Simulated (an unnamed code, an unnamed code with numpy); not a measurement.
## In2O3: Seebeck coefficient, 300 K against p-type doping, fitted and tested on a withheld row

System: In2O3, 4 In and 6 O in the cell, space group R-3c. Cell as run: a = 5.797, b = 5.797, c = 5.797 Å, angles 56.8, 56.8, 56.8°, 10 atoms. From the study “Carriers in In2O3”.

Method: DFT PBEsol, scalar-relativistic, plane waves, PAW; PAW set soft_1 (unnamed code). Settings shared by all rows: cutoff 600 eV. Semilocal functionals usually give gaps that are too small, and light masses that are too light along with them. Spin–orbit coupling is left out, which can shift and split bands of the heavier elements.

Boltzmann transport in rigid bands with a constant relaxation time, without phonon drag. Mean of the diagonal.

The table, with one value held back:

| p-type doping (cm⁻³) | Seebeck coefficient, 300 K (μV/K) |
| --- | --- |
| 1.000e17 | 996.1 |
| 1.000e18 | 797.7 |
| 3.000e18 | 703.0 |
| 1.000e19 | ? |
| 3.000e19 | 504.7 |
| 1.000e20 | 401.4 |
| 3.000e20 | 307.9 |
| 1.000e21 | 208.6 |

Fit the rows given and predict the Seebeck coefficient, 300 K at p-type doping = 1.000e19 cm⁻³.

**Law.** For a non-degenerate semiconductor the Seebeck coefficient moves by (k/e) ln 10 = 198 μV/K for each decade of carriers, a straight line in log10 n. Only rows with |S| over 200 μV/K (a picked bound, near the onset of degeneracy) and past any maximum of |S| are used. In symbols, S = c0 + c1 log10 n, with Seebeck coefficient, 300 K in μV/K.

**Fit.** Least squares on 7 rows: the means are 19.2044 for log10 n and 559.914 for the value; the sums about the means are Sxx = 12.39 and Sxy = -2444.7. So c1 = Sxy/Sxx = -197.311 and c0 = 559.914 − c1 × 19.2044 = 4349.16.

| p-type doping (cm⁻³) | log10 n | computed | fit | computed − fit |
| --- | --- | --- | --- | --- |
| 1.000e17 | 17 | 996.1 | 994.87 | 1.23 |
| 1.000e18 | 18 | 797.7 | 797.56 | 0.14 |
| 3.000e18 | 18.477 | 703.0 | 703.44 | -0.44 |
| 3.000e19 | 19.477 | 504.7 | 506.13 | -1.43 |
| 1.000e20 | 20 | 401.4 | 402.94 | -1.54 |
| 3.000e20 | 20.477 | 307.9 | 308.82 | -0.92 |
| 1.000e21 | 21 | 208.6 | 205.63 | 2.97 |

The slope is -197 μV/K a decade, 99 % of the non-degenerate 198.

**Prediction.** At p-type doping = 1.000e19 cm⁻³, log10 n = 19, so the law predicts 600.25 μV/K. The computed value is 599.3 μV/K, 0.95 below the prediction (0.2 % of it). The row lies between fitted rows, so this is an interpolation. The miss is smaller than the rms residual of the fit, 1.50.

Wall times in the study that this comes from, which may hold more runs than are used here (unnamed code, PBEsol, In2O3, 10 atoms, k-mesh 6×6×6, cutoff 600 eV), all on 4 threads of Arm Neoverse V2, shared host:

| run | dense mesh | runs | wall time |
| --- | --- | --- | --- |
| SCF | – | 1 | 4.9 s |
| cell relaxation | – | 2 | 13 to 24 s each |
| SCF, dense-mesh levels and bands, from a saved state | 12×12×12 | 1 | 26 s |
| SCF and states at listed k-points, from a saved state | – | 3 | 7.4 to 20 s each |

Each time is that of one step. Some steps read the files of earlier runs, which need not all be listed here.

[Hosts, paths, dates, database ids (printed as entryN), source tags and the programs' standing remarks are cut or masked in the printed files.]
